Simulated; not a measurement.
# As_Ga in GaAs (F-43m) against the share of exact exchange

Question: how much does the share of exact exchange change the (+2/+1) level of As_Ga in GaAs (F-43m), and what does each choice cost? Model: a cell of 64 host atoms with 1 Ga taken out and 1 As put in.

Calculated with an electronic-structure code; plane-wave PAW DFT; relaxations with PBEsol, then single points with PBEsol and HSE06 form with several shares of exact exchange, on supercells at fixed charge in a uniform background.

In doubt: a hybrid run on one k-point (in some of the runs), which bears on gaps, levels and energies.

## 1. The structure

The cell holds 64 atoms: 31 Ga and 33 As. Its edges and angles: a = 11.320 Å, b = 11.320 Å, c = 11.320 Å, α = 90.0°, β = 90.0°, γ = 90.0°. It derives from GaAs (space group F-43m). Nearest the centre at fractional (0.500, 0.500, 0.500): As57 at 0.00 Å, As8 at 2.45 Å, As46 at 2.45 Å, As31 at 2.45 Å, As53 at 2.45 Å, Ga27 at 4.00 Å, Ga19 at 4.00 Å, Ga12 at 4.00 Å. The cell carries charge +2.

Coordinates:

```xyz
64
Lattice="11.3200 0.0000 0.0000 0.0000 0.0000 -11.3200 0.0000 11.3200 0.0000" Properties=species:S:1:pos:R:3 pbc="T T T"
Ga    0.0000    0.0000    0.0000
Ga    0.0000    2.8300   -2.8300
Ga    2.8300    2.8300    0.0000
Ga    2.8300    0.0000   -2.8300
As    1.4150    4.2450   -1.4150
As    1.4150    1.4150   -4.2450
As    4.2450    1.4150   -1.4150
As    4.2450    4.2450   -4.2450
Ga    0.0000    5.6600    0.0000
Ga    0.0000    8.4900   -2.8300
Ga    2.8300    8.4900    0.0000
Ga    2.8300    5.6600   -2.8300
As    1.4150    9.9050   -1.4150
As    1.4150    7.0750   -4.2450
As    4.2450    7.0750   -1.4150
As    4.2450    9.9050   -4.2450
Ga    0.0000    0.0000   -5.6600
Ga    0.0000    2.8300   -8.4900
Ga    2.8300    2.8300   -5.6600
Ga    2.8300    0.0000   -8.4900
As    1.4150    4.2450   -7.0750
As    1.4150    1.4150   -9.9050
As    4.2450    1.4150   -7.0750
As    4.2450    4.2450   -9.9050
Ga    0.0000    5.6600   -5.6600
Ga    0.0000    8.4900   -8.4900
Ga    2.8300    8.4900   -5.6600
Ga    2.8300    5.6600   -8.4900
As    1.4150    9.9050   -7.0750
As    1.4150    7.0750   -9.9050
As    4.2450    7.0750   -7.0750
As    4.2450    9.9050   -9.9050
Ga    5.6600    0.0000    0.0000
Ga    5.6600    2.8300   -2.8300
Ga    8.4900    2.8300    0.0000
Ga    8.4900    0.0000   -2.8300
As    7.0750    4.2450   -1.4150
As    7.0750    1.4150   -4.2450
As    9.9050    1.4150   -1.4150
As    9.9050    4.2450   -4.2450
Ga    5.6600    5.6600    0.0000
Ga    5.6600    8.4900   -2.8300
Ga    8.4900    8.4900    0.0000
Ga    8.4900    5.6600   -2.8300
As    7.0750    9.9050   -1.4150
As    7.0750    7.0750   -4.2450
As    9.9050    7.0750   -1.4150
As    9.9050    9.9050   -4.2450
Ga    5.6600    0.0000   -5.6600
Ga    5.6600    2.8300   -8.4900
Ga    8.4900    2.8300   -5.6600
Ga    8.4900    0.0000   -8.4900
As    7.0750    4.2450   -7.0750
As    7.0750    1.4150   -9.9050
As    9.9050    1.4150   -7.0750
As    9.9050    4.2450   -9.9050
As    5.6600    5.6600   -5.6600
Ga    5.6600    8.4900   -8.4900
Ga    8.4900    8.4900   -5.6600
Ga    8.4900    5.6600   -8.4900
As    7.0750    9.9050   -7.0750
As    7.0750    7.0750   -9.9050
As    9.9050    7.0750   -7.0750
As    9.9050    9.9050   -9.9050
```

Known beforehand: the electronic dielectric constant, 14.26, and the static one, 16.21, computed on the host (DFPT, PBEsol).

The cell's shortest repeat is 11.3 Å.

## 2. Relaxing both charge states, PBEsol

The study needs fixed structures, so each charge is relaxed once, at one point at (¼, ¼, ¼), from small random displacements that break the symmetry of the site.

The input, qp2.relax/input.yaml:

```yaml
crystal:
  lattice:
    - [5.66, 0.0, 0.0]
    - [0.0, 0.0, -5.66]
    - [0.0, 5.66, 0.0]
  atoms:
    - { symbol: Ga, position: [0.0, 0.0, 0.0] }
    - { symbol: Ga, position: [0.0, 0.5, 0.5] }
    - { symbol: Ga, position: [0.5, 0.0, 0.5] }
    - { symbol: Ga, position: [0.5, 0.5, 0.0] }
    - { symbol: As, position: [0.25, 0.25, 0.75] }
    - { symbol: As, position: [0.25, 0.75, 0.25] }
    - { symbol: As, position: [0.75, 0.25, 0.25] }
    - { symbol: As, position: [0.75, 0.75, 0.75] }
  supercell: [2, 2, 2]
  defects: [{ substitution: { at: 56, symbol: As } }]
total_charge: 2
basis:
  ecutwfc: 420
  xc_grid: 2
hamiltonian:
  xc: pbesol
  pseudopotentials: { kind: paw, paw: { folder: soft_1 }, xc_functional: pbe }
kpoints:
  mp_grid: { grid: [1, 1, 1], shift: [0.25, 0.25, 0.25] }
scf:
  occupations: { method: fixed }
  max_iter: 60
output:
  forces: true
  charged_corrections:
    epsilon: 14.26
    static_epsilon: 16.21
    defect_position: [0.5, 0.5, 0.5]
relax:
  f_tol: 0.015
  max_steps: 60
  random_displacement: { amplitude: 0.04, seed: 136 }
checkpoint:
  write: "../qp2.relax.run"
  compress: false
  write_wavefunctions: true
  write_every: 100000
```

Run with:

```sh
> dft run input.yaml --threads 32 --pin off --max-ram 84787MiB --backend cuda --events-out ev --progress --plain --runs-dir out --max-vram 78GiB
```

Numbers of over 12 decimals in the logs are rounded to 6 here.

Log:

```text
[... repeated set-up lines and file paths are left out, and long positions are rounded to six places ...]
Engine: dft, aarch64-unknown-linux-gnu
Pseudopotentials: kind: paw
Pseudopotential: Ga, paw, valence charge 13, recommended cutoff 420 eV (normal), soft_1/Ga.paw
Pseudopotential: As, paw, valence charge 15, recommended cutoff 420 eV (normal), soft_1/As.paw
Functional definition: PBEsol
  exchange = pbesol_x
  correlation = pbesol_c
[...]
Crystal: 64 atoms, lattice volume = 1450.572 Å³
Basis set: ecut = 420 eV, 28353 PW (Γ), exchange–correlation on 160×160×160 points (8 copies of the dense FFT grid, shifted against one another)
Bands: 538, of which v1, the nominal top of the filled ones, is band 448 counted from 1 (447 counted from 0)
Symmetry: 1 space group operations
k-points: 1
Non-local potential: Ga, projectors of the file, l = 0: 2, l = 1: 2, l = 2: 3, l = 3: 1
Non-local potential: As, projectors of the file, l = 0: 2, l = 1: 2, l = 2: 3, l = 3: 1
PAW form: soft (Blöchl's): semilocal exchange-correlation on the pseudo side does not see the compensation charge
PAW frozen core: Ga, regenerated for the run's functional, and the local potential with it (the file was generated under x = pbe(κ = 0.804, μ = 0.219515), c = pbe(β = 0.066725))
PAW frozen core: As, regenerated for the run's functional, and the local potential with it (the file was generated under x = pbe(κ = 0.804, μ = 0.219515), c = pbe(β = 0.066725))
PAW one-centre angular grid: Ga, 590 points (default); XC on 64 Gauss nodes
PAW one-centre angular grid: As, 590 points (default); XC on 64 Gauss nodes
Initial density: superposition of atomic densities (chi_scale 0.1, normalization cell, long waves kept (reshape's long-wave potential 0.18 eV rms))
Initial wavefunctions: pseudopotential atomic-orbital guess
[...]
Functional: x = pbesol(κ = 0.804, μ = 0.123457), c = pbesol(β = 0.046)
SCF iter   1: F=—  HF=-274911.210290 eV  |Δ(HF+E_count)|=         —  Δρ=4.80e-2  dr2=3.32e1  Hψ=1551
preconditioner: auto → Resta (q_TF=auto, 2.518 Å⁻¹)  ε∞=3.5  [insulator: Δε(μ)=1.279 eV  Ē_g=14.788 eV  n_scr=388 (ndim 8)  ℏωp=23.2 eV  f_vac=0.001  ε∞_Penn≈3.5]
SCF iter   2: F=—  HF=-274905.054874 eV  |Δ(HF+E_count)|=    6.16e0  Δρ=2.38e-2  dr2=6.19e0  Hψ=609
[...]
SCF iter   9: F=-274903.053680 eV  HF=-274903.053682 eV  |Δ(HF+E_count)|=   3.79e-5  Δρ=1.42e-5  dr2=2.66e-6  Hψ=2049
SCF 1 converged in 9 iterations: F = -274903.053680 eV  dr2 = 2.66e-6
[...]
relax step   1: F+E_penalty+E_count = -274903.05368019 eV  Δ(F+E_penalty+E_count) = +0.000e0 eV  max|allowed force component| = 9.406e-1 eV/Å  Δτ_max = 0.0000 Å  (9 SCF iters, dr2 threshold 5.63e-6 eV, accepted)
[...]
relax step   2: F+E_penalty+E_count = -274903.82295647 eV  Δ(F+E_penalty+E_count) = -7.693e-1 eV  max|allowed force component| = 1.844e-1 eV/Å  Δτ_max = 0.1087 Å  (6 SCF iters, dr2 threshold 5.53e-5 eV, accepted)
[...]
relax step   4: F+E_penalty+E_count = -274903.86488593 eV  Δ(F+E_penalty+E_count) = -6.583e-4 eV  max|allowed force component| = 7.548e-2 eV/Å  Δτ_max = 0.0427 Å  (6 SCF iters, dr2 threshold 7.62e-7 eV, accepted)
[...]
relax step   6: F+E_penalty+E_count = -274903.86714264 eV  Δ(F+E_penalty+E_count) = -8.645e-7 eV  max|allowed force component| = 4.373e-3 eV/Å  Δτ_max = 0.0000 Å  (3 SCF iters, accepted)
[...]
NSCF: frozen V_eff on 1 k-points
[...]
SCF converged after 3 iterations
Free energy (F): -274903.867143 eV
Harris-Foulkes:  -274903.867143 eV  (|F-HF|=1.62e-8)
Internal energy: -274903.867143 eV  (E = F + TS)
E sigma→0 (E₀):  -274903.867143 eV
Fermi energy:    7.520244 eV
--- Per-component energies (eV) ---
  E_band       = -10603.247421
  E_kinetic    = 6674.892022
  E_local      = -117826.258862  (includes V_loc(G=0)·N_el)
  E_nonlocal   = -15791.308090
  E_hartree    = 68420.345310
  E_xc         = -4239.223338
  E_vxc        = -4147.675566  (∫ρ·V_xc dr)
  E_paw        = -125559.564585  (= ΣΔE_a)
  E_vpaw       = -16353.578296  (= ΣTr[D̂ρ^β])
  E_aug_tail   = -0.007693  (compensation charges beyond the density's cutoff)
  E_ewald      = -86641.386456
  E_core_change = 58.644549  (= ΣΔE_core)
  E_smearing   = -0.000000  (= −TS)
  E_closure    = -0.000000  (closes the sum)
  E_deformation_potential = 27.743757  (in the stress; not in F)
  Σ components = -274903.867143   (vs F -274903.867143, Δ=0.00e0)
--- Forces (eV/Å), atoms counted from 1 ---
  atom   1  Ga     0.00127999     0.00140719     0.00030697
  atom   2  Ga    -0.00146684    -0.00265911    -0.00170516
  [... 4 atoms left out ...]
  [... 58 more lines of this table ...]
  max |Σ_I F_I| component: 2.53e-6 eV/Å
--- Charged-cell corrections in eV (Makov–Payne, q = +2.000 e, ε = 16.210) ---
  F (periodic)     = -274903.867143  (uncorrected; the corrections below are reported, never added to it)
  E_corr1          = +0.445305  (monopole, q²α_M/2εL)
  F Makov-Payne    = -274903.421838  (F + E_corr1; no measured alignment; for a localised charge, not one spread in a band: unchecked)
  no potential alignment in this run, which stands beside a crystal: run the host's input off dft write-host-input, and read the two finished runs by dft place-levels (neither reads a slab, a wire or a sheet, whose cell leaves a vacuum)
--- Band table (eV) ---
  k-point 0: bands = ["-29.2209", "-29.2110", "-29.2110", "-29.1969", "-29.1969", "-28.0984", "-28.0942", "-28.0941", "-28.0930", [... rest cut ...]
--- Relaxed structure (6 steps of the walk, 6 accepted, 0 SCFs on fresh bases) ---
  F+E_penalty+E_count = -274903.86714264 eV   max|allowed force component| = 4.373e-3 eV/Å
  atoms:
    - { symbol: Ga, position: [-0.000546, 2.7486797941060873e-5, 0.000109] }
    - { symbol: Ga, position: [-0.000916, 0.249013, 0.249164] }
    [... 4 atoms left out ...]
  [... 58 more lines of this table ...]
```

Wall time 5.6 s (1 × NVIDIA GB200 with 32 threads of Arm Neoverse V2, shared host); peak memory 1.8 GiB; 15 s of CPU time.

Step by step:

```tsv
step	energy less that of the first step (eV)	largest force component (eV/Å)
1	0.0000	0.9406
2	-0.7693	0.1844
3	-0.8105	0.1104
4	-0.8112	0.0755
5	-0.8135	0.0044
6	-0.8135	0.0044
```

The atoms that moved most (Å, from the sites as typed, ahead of the random displacement, the mean shift of all atoms taken out):

```tsv
atom	dx	dy	dz	length
Ga59	0.026	0.026	-0.067	0.076
Ga60	0.026	0.066	-0.027	0.075
Ga58	0.066	0.025	-0.025	0.075
Ga12	-0.032	0.049	0.032	0.066
Ga19	-0.031	-0.032	-0.047	0.065
Ga34	0.048	-0.031	0.032	0.065
As8	-0.035	-0.035	0.035	0.061
Ga28	-0.018	-0.050	-0.017	0.056
```

Neighbours of As57 at the end:

```tsv
atom	distance (Å)
As8	2.486
As46	2.488
As31	2.489
As53	2.489
Ga44	4.026
Ga34	4.026
Ga50	4.026
Ga19	4.026
Ga42	4.026
Ga27	4.026
Ga12	4.027
Ga51	4.027
Ga28	4.027
Ga58	4.059
Ga59	4.061
Ga60	4.061
```

```tsv
charge	moment set (μB)	steps	largest displacement (Å)	time
+1	1	5	0.11	7.8 s
+2	0	6	0.08	5.6 s
```

The relaxation ends 13 meV an atom lower than the displaced start, with a largest force component of 0.0044 eV/Å.

## 3. First setting: 0 (PBEsol)

Exact exchange opens the gap of the host. A level of a localised state need not follow either band edge, so its distance to each edge changes.

The input, qp2.a0/input.yaml:

```yaml
crystal:
  checkpoint: "../qp2.relax.run"
  host: checkpoint
total_charge: 2
basis:
  ecutwfc: 420
  xc_grid: 2
hamiltonian:
  xc: pbesol
  pseudopotentials: { kind: paw, paw: { folder: soft_1 }, xc_functional: pbe }
kpoints:
  mp_grid: { grid: [1, 1, 1], shift: [0.25, 0.25, 0.25] }
scf:
  occupations: { method: fixed }
  max_iter: 60
output:
  forces: true
  charged_corrections:
    epsilon: 14.26
    static_epsilon: 16.21
    defect_position: [0.5, 0.5, 0.5]
  eigenvalues: true
  eigenstates: { localisation: true }
checkpoint:
  read: "../qp2.relax.run"
  write: "../qp2.a0.run"
  compress: false
  write_wavefunctions: false
  write_every: 100000
```

Log:

```text
[...]
crystal.checkpoint: the structure is that of <dir>, a `relax` run, at its step 6: its result, under pbesol at a charge of 2 e; 64 atoms read, 0 with a starting moment; crystal.structure_sha256 for this input is
[...]
device memory: the entry about to start is reckoned to put 6.6 GiB on a device that reports 167.8 GiB free (of which the cap on the GPU budget leaves the run 78.0 GiB)
GPU FFT provider: cuFFT
GPU libraries: cuBLAS 13.8.1, cuFFT 12.4.0, cuSOLVER 12.3.2
GPU matrix products: emulated (plane waves: as basis.precision tells), large ones in fixed point in workspaces of 1.00 GiB
Crystal: 64 atoms, lattice volume = 1450.572 Å³
Basis set: ecut = 420 eV, 28353 PW (Γ), exchange–correlation on 160×160×160 points (8 copies of the dense FFT grid, shifted against one another)
Bands: 538, of which v1, the nominal top of the filled ones, is band 448 counted from 1 (447 counted from 0)
Symmetry: 1 space group operations
[...]
k-points: 1
[...]
GPU buffer pool allocated for 512000 grid points (all kernels)
GPU transforms: local potential and band sums: pruned to the plane-wave sphere, on 75×75×75
[...]
SCF iter   1: F=—  HF=-274903.867143 eV  |Δ(HF+E_count)|=         —  Δρ=2.05e-6  dr2=6.18e-8  Hψ=1328
[...]
SCF iter   2: F=-274903.867143 eV  HF=-274903.867143 eV  |Δ(HF+E_count)|=   1.13e-8  Δρ=1.29e-6  dr2=2.69e-8  Hψ=1368
SCF 1 converged in 2 iterations: F = -274903.867143 eV  dr2 = 2.69e-8
[...]
SCF converged after 2 iterations
Free energy (F): -274903.867143 eV
[...]
Internal energy: -274903.867143 eV  (E = F + TS)
E sigma→0 (E₀):  -274903.867143 eV
Fermi energy:    7.520244 eV
[...]
--- Forces (eV/Å), atoms counted from 1 ---
  atom   1  Ga     0.00128169     0.00140918     0.00030677
  atom   2  Ga    -0.00146878    -0.00266083    -0.00170798
  [... 4 atoms left out ...]
  [... 58 more lines of this table ...]
  max |Σ_I F_I| component: 4.19e-6 eV/Å
--- Charged-cell corrections in eV (Makov–Payne, q = +2.000 e, ε = 14.260 of the electrons, 16.210 with the ions) ---
[...]
E_corr1          = +0.506198  (monopole, q²α_M/2εL)
  F Makov-Payne    = n/a  (the rows are of the electrons' constant alone; dft place-levels tells what screens the charge)
[...]
--- Band table (eV) ---
[...]
```

Run time: 2.8 s. Hardware: 1 × NVIDIA GB200 with 32 threads; peak memory 1.8 GiB.

Both charges and the host at this setting go to place-levels, which corrects for the image charge and aligns the potentials.

The input, levels.a0.yaml:

```yaml
host:
  run: host.a0.run
states: [qp1_M1.a0.run, qp2.a0.run]
geometry_from:
  qp1_M1.a0.run: qp1_M1.relax.run
  qp2.a0.run: qp2.relax.run
  host.a0.run: host.relax.run
chemical_potentials:
  Ga:
    energy: -3743.205341
    dataset: <sha256 of the dataset>
  As:
    energy: -4813.029612
    dataset: "<sha256 of the dataset>"
```

Run with:

```sh
> dft place-levels levels.a0.yaml -- --threads 32 --pin off --max-ram 84787MiB --backend cuda --max-vram 78GiB
```

Log:

```text
(+2/+1) 0.019 eV beneath the valence edge, in the valence band
formation energy of charge +2: +1.677 eV with the Fermi level at the valence edge
formation energy of charge +1: +1.658 eV with the Fermi level at the valence edge
  edges by pbesol, gap 0.416 eV; the host is sampled to repeats of 16.01 Å
  the defect's cells are sampled to repeats of 16.01 Å, like sampling
  charge +2: -274903.3809 eV with its correction of +0.486 eV, at epsilon 16.21, aligned at sites: +0.0205 eV, mean over 35 atomic sites at or beyond 5.66 Å from the defect at [0.5000, 0.5000, 0.5000], with +0.000000 for the charge's moments and without [...]
[...]
of states[1] (qp2.a0.run): how wide its charge is, is not read beside other atoms or cores, and a band state would take no correction. [...]
  of states[0] (qp1_M1.a0.run): how wide its charge is, is not read beside other atoms or cores, and a band state would take no correction. [...]
```

The job ended after 0.14 s (32 threads).

At this setting the gap is 0.416 eV and (+2/+1) lies -0.019 eV above the valence top.

## 4. The other settings

From the second setting on only the share changes; the first is PBEsol, whose semilocal part differs from that of the hybrids. The next input; the others follow the same pattern (0.2, 0.25, 0.3 and 0.4):

qp2.a10/input.yaml, as its differences from qp2.a0/input.yaml of step 3:

```diff
@@ -8,4 +8,4 @@
 hamiltonian:
-  xc: pbesol
-  pseudopotentials: { kind: paw, paw: { folder: soft_1 }, xc_functional: pbe }
+  xc: { preset: hse06, exx: 0.1 }
+  pseudopotentials: { kind: paw, paw: { folder: soft_1 } }
 kpoints:
@@ -25,3 +25,3 @@
   read: "../qp2.relax.run"
-  write: "../qp2.a0.run"
+  write: "../qp2.a10.run"
   compress: false
```

## 5. Result against cost

Times of the states on 1 × NVIDIA GB200 with 32 threads of Arm Neoverse V2, shared host; the host is run again at each setting:

```tsv
share of exact exchange	gap (eV)	(+2/+1) above the valence top (eV)	under the conduction bottom (eV)	time, both charge states	time, host and placing	peak memory of a state (GiB)
0 (PBEsol) *	0.416	-0.019	0.435	8.2 s	2.6 s	2.7
0.1	0.811	0.168	0.643	57 s	5.4 min	5.1
0.2	1.153	0.322	0.830	54 s	6.6 min	5.0
0.25	1.333	0.405	0.929	71 s	6.7 min	5.1
0.3	1.520	0.490	1.030	62 s	6.3 min	5.0
0.4	1.912	0.671	1.241	67 s	6.7 min	5.1
```

* started from the relaxation's converged state in the same settings, so its time is no fair cost.

## 6. Results

```
(plus 2/plus 1) level, 0 (PBEsol)  : -0.02 eV
(plus 2/plus 1) level, 0.1         : 0.17 eV
(plus 2/plus 1) level, 0.2         : 0.32 eV
(plus 2/plus 1) level, 0.25        : 0.40 eV
(plus 2/plus 1) level, 0.3         : 0.49 eV
(plus 2/plus 1) level, 0.4         : 0.67 eV
slope of the gap among the hybrids : 0.37 eV per 0.1 of exact exchange
```

**Reading.** From a share of 0 (PBEsol) to 0.4 the gap opens from 0.42 to 1.91 eV and (+2/+1) moves from -0.02 to 0.67 eV above the valence top. Among the hybrids, by fitted slopes, the level takes 46 % of the gap's opening, between the two edges. The atoms were held at the semilocal structure, so a distortion that exact exchange would bring is missing. The program warns that hybrid band edges depend on the exchange mesh, which was not varied here; the gaps and slopes may carry that error. Only the charges +1 and +2 were run, each from one start, so (+2/+1) need not be a change between stable states. At 0.1, 0.2, 0.25 and 0.3 the program warns that a filled state reaches beyond the cell, so that a hybrid's gap, moments and forces can be wrong at one k-point: the state may not be bound, and these numbers are no reliable defect level. At 0 (PBEsol) the level lies in a band: there the carrier fills host states, and the number is no level of a bound state. Keep in mind: one k-point off the zone centre stands for the whole zone; the structures are those of PBEsol; force components of up to 0.18 eV/Å remain in a run at the final settings.

[Logs are printed without paths, hosts, clocks, repeated set-up lines and the standing remarks that a program may print on its own settings, such as how far it seeks lower states.]

[Hosts, paths, dates, database ids (printed as entryN), source tags and the programs' standing remarks are cut or masked in the printed files.]

[Where a table of states has a column of steps, it counts the stored structures, which are thinned; the runs took as many ionic steps or more.]

[For some hosts the program warned that the k-mesh of the response run may be too coarse for force constants and the static dielectric constant; such warnings are not shown here.]
